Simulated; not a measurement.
# Collinear magnetic orders of NaCoO2

Aim: find out whether NaCoO2 carries moments, and which collinear order costs least.

Main program and level: unnamed code; PBE; plane-wave spin-polarised DFT, collinear, default PAW files, self-consistent single point.

Report form: the programs' logs are mostly left out.

### Step 1. Set-up

Symmetry: Pmmn, No. 59, orthorhombic system. Conventional cell: a = 2.825 Å, b = 4.728 Å, c = 6.334 Å, α = 90.00°, β = 90.00°, γ = 90.00°. Na has 6 O at 2.33 to 2.38 Å nearest. Nearest to Co lie 6 O at 1.91 to 2.38 Å. Nearest to O lie 4 Co at 1.91 to 2.38 Å and 2 Na at 2.33 Å. Nearest to O lie 2 Co at 1.91 Å and 4 Na at 2.38 Å. Farther neighbours and most contacts between anions are not listed.

### Step 2. Order 1, typed as ferro ++

The first start has every moment pointing the same way.

input.yaml reads:

```yaml
crystal:
  lattice:
    - [2.8250553077, 0.0, 0.0]
    - [0.0, 4.7281530144, 0.0]
    - [0.0, 0.0, 6.3343530213]
  atoms:
    - { symbol: Na, position: [0.5, 0.0, 0.62668125] }
    - { symbol: Na, position: [0.0, 0.5, 0.37331875] }
    - { symbol: Co, position: [0.5, 0.0, 0.12207125], spin: 3.0 }
    - { symbol: Co, position: [0.0, 0.5, 0.87792875], spin: 3.0 }
    - { symbol: O, position: [0.5, 0.5, 0.08012025] }
    - { symbol: O, position: [0.0, 0.0, 0.91987975] }
    - { symbol: O, position: [0.5, 0.5, 0.67486175] }
    - { symbol: O, position: [0.0, 0.0, 0.32513825] }
magnetization:
  spin_polarized: true
kpoints:
  mp_grid: { grid: [8, 6, 4] }
hamiltonian:
  xc: pbe
scf:
  occupations: { method: fermi_dirac, width: 0.02 }
  lower_state_search: "off"
checkpoint:
  write: ground.run
  compress: false
  write_wavefunctions: false
  write_every: 100000
```

Run with:

```bash
$ dft run input.yaml --threads 4 --pin off --max-ram 8192MiB --backend cpu --events-out ev --progress --plain --runs-dir out
```

Run time: 13 s. Hardware: 4 threads of Arm Neoverse V1, shared host; peak memory 0.68 GiB.

Site moment by atom:

```
atom  site moment (μB)
 Na1              0.00
 Na2              0.00
 Co3              1.49
 Co4              1.49
  O5              0.18
  O6              0.18
  O7              0.10
  O8              0.10
```

The run ends ferromagnetic, with moments up to 1.49 μB.

### Step 3. Start 2: antiferro q=(1/2,0,1/2) +−+−

Wavevectors q are in fractions of the reciprocal vectors of the first cell as typed.

Now an order with opposed moments, at the same cutoff and smearing.

The cell is doubled to 16 atoms to hold this order.

input.yaml reads:

```yaml
crystal:
  lattice:
    - [5.6501106154, 0.0, 0.0]
    - [0.0, 4.7281530144, 0.0]
    - [2.8250553077, 0.0, 6.3343530213]
  atoms:
    - { symbol: Na, position: [0.936659375, 0.0, 0.62668125] }
    - { symbol: Na, position: [0.436659375, 0.0, 0.62668125] }
    - { symbol: Na, position: [0.813340625, 0.5, 0.37331875] }
    - { symbol: Na, position: [0.313340625, 0.5, 0.37331875] }
    - { symbol: Co, position: [0.188964375, 0.0, 0.12207125], spin: 3.0 }
    - { symbol: Co, position: [0.688964375, 0.0, 0.12207125], spin: -3.0 }
    - { symbol: Co, position: [0.561035625, 0.5, 0.87792875], spin: 3.0 }
    - { symbol: Co, position: [0.061035625, 0.5, 0.87792875], spin: -3.0 }
    - { symbol: O, position: [0.209939875, 0.5, 0.08012025] }
    - { symbol: O, position: [0.709939875, 0.5, 0.08012025] }
    - { symbol: O, position: [0.540060125, 0.0, 0.91987975] }
    - { symbol: O, position: [0.040060125, 0.0, 0.91987975] }
    - { symbol: O, position: [0.912569125, 0.5, 0.67486175] }
    - { symbol: O, position: [0.412569125, 0.5, 0.67486175] }
    - { symbol: O, position: [0.837430875, 0.0, 0.32513825] }
    - { symbol: O, position: [0.337430875, 0.0, 0.32513825] }
magnetization:
  spin_polarized: true
kpoints:
  mp_grid: { grid: [5, 5, 4] }
hamiltonian:
  xc: pbe
scf:
  occupations: { method: fermi_dirac, width: 0.02 }
  lower_state_search: "off"
checkpoint:
  write: ground.run
  compress: false
  write_wavefunctions: false
  write_every: 100000
```

It took 18 s on 4 threads; peak memory 1.1 GiB.

Site moment by atom:

```
atom  site moment (μB)
 Na1              0.00
 Na2              0.00
 Na3              0.00
 Na4              0.00
 Co5              1.08
 Co6             -1.08
 Co7              1.08
 Co8             -1.08
  O9             -0.02
 O10              0.02
 O11             -0.02
 O12              0.02
 O13             -0.08
 O14              0.08
 O15             -0.08
 O16              0.08
```

The run ends antiferromagnetic, with moments up to 1.08 μB, 2.84 meV an atom above the first run in free energy.

### Step 4. Run 3 (antiferro +−)

A self-consistent run from these starting moments shows which magnetic state they lead to.

input.yaml, the sections that differ from step 3:

```yaml
crystal:
  lattice:
    - [2.8250553077, 0.0, 0.0]
    - [0.0, 4.7281530144, 0.0]
    - [0.0, 0.0, 6.3343530213]
  atoms:
    - { symbol: Na, position: [0.5, 0.0, 0.62668125] }
    - { symbol: Na, position: [0.0, 0.5, 0.37331875] }
    - { symbol: Co, position: [0.5, 0.0, 0.12207125], spin: 3.0 }
    - { symbol: Co, position: [0.0, 0.5, 0.87792875], spin: -3.0 }
    - { symbol: O, position: [0.5, 0.5, 0.08012025] }
    - { symbol: O, position: [0.0, 0.0, 0.91987975] }
    - { symbol: O, position: [0.5, 0.5, 0.67486175] }
    - { symbol: O, position: [0.0, 0.0, 0.32513825] }
kpoints:
  mp_grid: { grid: [8, 6, 4] }
# magnetization, hamiltonian, scf, checkpoint: as in step 3
```

Elapsed: 31 s, on 4 threads; peak memory 0.66 GiB; 2 min of CPU time.

Site moment by atom:

```
atom  site moment (μB)
 Na1              0.00
 Na2              0.00
 Co3              1.29
 Co4             -1.29
  O5              0.01
  O6             -0.01
  O7             -0.08
  O8              0.08
```

The run ends antiferromagnetic, with moments up to 1.29 μB, 19.4 meV an atom below the first run in free energy.

### Step 5. Order 4, typed as antiferro q=(0,1/2,0) +−+−

The density is converged from the given moments; the state reached depends on that start.

This order needs a doubled cell of 16 atoms.

input.yaml reads:

```yaml
crystal:
  lattice:
    - [2.8250553077, 0.0, 0.0]
    - [0.0, 9.4563060288, 0.0]
    - [0.0, 0.0, 6.3343530213]
  atoms:
    - { symbol: Na, position: [0.5, 0.0, 0.62668125] }
    - { symbol: Na, position: [0.5, 0.5, 0.62668125] }
    - { symbol: Na, position: [0.0, 0.25, 0.37331875] }
    - { symbol: Na, position: [0.0, 0.75, 0.37331875] }
    - { symbol: Co, position: [0.5, 0.0, 0.12207125], spin: 3.0 }
    - { symbol: Co, position: [0.5, 0.5, 0.12207125], spin: -3.0 }
    - { symbol: Co, position: [0.0, 0.25, 0.87792875], spin: 3.0 }
    - { symbol: Co, position: [0.0, 0.75, 0.87792875], spin: -3.0 }
    - { symbol: O, position: [0.5, 0.25, 0.08012025] }
    - { symbol: O, position: [0.5, 0.75, 0.08012025] }
    - { symbol: O, position: [0.0, 0.0, 0.91987975] }
    - { symbol: O, position: [0.0, 0.5, 0.91987975] }
    - { symbol: O, position: [0.5, 0.25, 0.67486175] }
    - { symbol: O, position: [0.5, 0.75, 0.67486175] }
    - { symbol: O, position: [0.0, 0.0, 0.32513825] }
    - { symbol: O, position: [0.0, 0.5, 0.32513825] }
magnetization:
  spin_polarized: true
kpoints:
  mp_grid: { grid: [8, 3, 4] }
hamiltonian:
  xc: pbe
scf:
  occupations: { method: fermi_dirac, width: 0.02 }
  lower_state_search: "off"
checkpoint:
  write: ground.run
  compress: false
  write_wavefunctions: false
  write_every: 100000
```

Run time: 19 s. Hardware: 4 threads; peak memory 1.1 GiB; 76 s of CPU time.

The run ends antiferromagnetic, with moments up to 1.37 μB, 28.2 meV an atom below the first run in free energy.

### Step 6. Order 5, typed as antiferro q=(0,0,1/2) +−+−

The cell is doubled to 16 atoms to hold this order.

This run holds the same structure in another cell (b 9.456 → 4.728 Å, c 6.334 → 12.669 Å).

input.yaml reads:

```yaml
crystal:
  lattice:
    - [2.8250553077, 0.0, 0.0]
    - [0.0, 4.7281530144, 0.0]
    - [0.0, 0.0, 12.6687060426]
  atoms:
    - { symbol: Na, position: [0.5, 0.0, 0.313340625] }
    - { symbol: Na, position: [0.5, 0.0, 0.813340625] }
    - { symbol: Na, position: [0.0, 0.5, 0.186659375] }
    - { symbol: Na, position: [0.0, 0.5, 0.686659375] }
    - { symbol: Co, position: [0.5, 0.0, 0.061035625], spin: 3.0 }
    - { symbol: Co, position: [0.5, 0.0, 0.561035625], spin: -3.0 }
    - { symbol: Co, position: [0.0, 0.5, 0.438964375], spin: 3.0 }
    - { symbol: Co, position: [0.0, 0.5, 0.938964375], spin: -3.0 }
    - { symbol: O, position: [0.5, 0.5, 0.040060125] }
    - { symbol: O, position: [0.5, 0.5, 0.540060125] }
    - { symbol: O, position: [0.0, 0.0, 0.459939875] }
    - { symbol: O, position: [0.0, 0.0, 0.959939875] }
    - { symbol: O, position: [0.5, 0.5, 0.337430875] }
    - { symbol: O, position: [0.5, 0.5, 0.837430875] }
    - { symbol: O, position: [0.0, 0.0, 0.162569125] }
    - { symbol: O, position: [0.0, 0.0, 0.662569125] }
magnetization:
  spin_polarized: true
kpoints:
  mp_grid: { grid: [8, 6, 2] }
hamiltonian:
  xc: pbe
scf:
  occupations: { method: fermi_dirac, width: 0.02 }
  lower_state_search: "off"
checkpoint:
  write: ground.run
  compress: false
  write_wavefunctions: false
  write_every: 100000
```

Elapsed: 17 s, on 4 threads; peak memory 1.2 GiB; 68 s of CPU time.

The run ends antiferromagnetic, with moments up to 1.29 μB, 19.8 meV an atom below the first run in free energy.

### Step 7. The states side by side

Lowest of the starts tried; no proof of the ground state. Ranking, by row:

```
                 typed order        final state  order kept  energy over the lowest (meV an atom)  energy (meV a magnetic atom)  largest moment (μB)  net moment (μB a cell)  atoms
  antiferro q=(0,1/2,0) +-+-  antiferromagnetic         yes                                     0                             0                1.372                       0     16
  antiferro q=(0,0,1/2) +-+-  antiferromagnetic         yes                                 8.453                         33.81                1.293                       0     16
                antiferro +-  antiferromagnetic         yes                                 8.825                          35.3                1.295                       0      8
                    ferro ++      ferromagnetic         yes                                 28.21                         112.8                1.488                   3.883      8
antiferro q=(1/2,0,1/2) +-+-  antiferromagnetic         yes                                 31.05                         124.2                1.079                       0     16
```

### Step 8. Do the couplings give these energies?

Couplings from a run on the lowest state (constrained moments), for some of the shells:

```
 pair  distance (Å)  mean J (meV)  range within the shell (meV)
Co–Co          2.83          25.2                             0
Co–Co          3.16         -5.71                          0.36
Co–Co          4.73         -13.9                             0
Co–Co          5.09        -0.815                          0.37
Co–Co          5.51         0.838                             0
Co–Co          5.52         0.117                         0.027
Co–Co          5.65        -0.345                             0
Co–Co          6.33        0.0477                             0
```

With E = −Σ J e·e over ordered pairs, summed pair by pair out to 9.55 Å, the orders cost (meV a magnetic atom):

```
                 typed order  self-consistent  from the couplings
  antiferro q=(0,1/2,0) +-+-              0.0                 0.0
  antiferro q=(0,0,1/2) +-+-             33.8                22.1
                antiferro +-             35.3                23.5
                    ferro ++            112.8                71.3
antiferro q=(1/2,0,1/2) +-+-            124.2               157.4
```

### Step 9. Summary of results

| Quantity | Value |
| --- | --- |
| lowest state found | antiferromagnetic (typed antiferro q=(0,1/2,0) +−+−) |
| largest site moment in that state | 1.37 μB |
| net moment a cell in that state | 0 μB |
| next state | antiferromagnetic, 33.8 meV a magnetic atom higher |

Of the runs that finished, the antiferromagnetic state from the start «antiferro q=(0,1/2,0) +−+−» lies lowest, with moments up to 1.37 μB, 34 meV a magnetic atom below the next, another antiferromagnetic state. A coupling run on the lowest state with moments reads a negative rotation (-45 meV a cell at q = (0.00, 0.00, 0.00) of its cell, a point of a coarse mesh), so another order, collinear or not, may lie lower; for orders in the ranking the self-consistent energies outweigh this reading. The couplings rank the orders as the self-consistent runs do; the largest miss is 41.6 meV, on an order at 113 meV.

To bear in mind: The k meshes of the cells are not all equivalent, which blurs small differences. Only free energies at a smearing of 0.02 eV are compared; with states at the Fermi level the differences shift at zero width. Only the starts of this study were tried, which is no proof of the ground state: further patterns and wavevectors are not in the ranking. The cell is a computed entry of a database, at its computed volume; whether it is the phase that this substance takes at low temperature was not checked, so the results belong to this structure alone. The program's own search for lower states was off in the run that this rests on. This state has no gap, for one spin at least. Whether the real crystal is a metal was not checked: correlation or a distortion that this level or cell lacks can open a gap in such compounds.

[Logs and program files are shortened in this print: banners, set-up blocks, solver, clock and traceback lines can be left out without a mark of their own.]

[Logs are printed without paths, hosts, clocks, repeated set-up lines and the standing remarks that a program may print on its own settings, such as how far it seeks lower states.]

[Hosts, paths, dates, database ids (printed as entryN), source tags and the programs' standing remarks are cut or masked in the printed files.]

[Where a cell is said to come from a database of computed structures, the database is the Materials Project.]
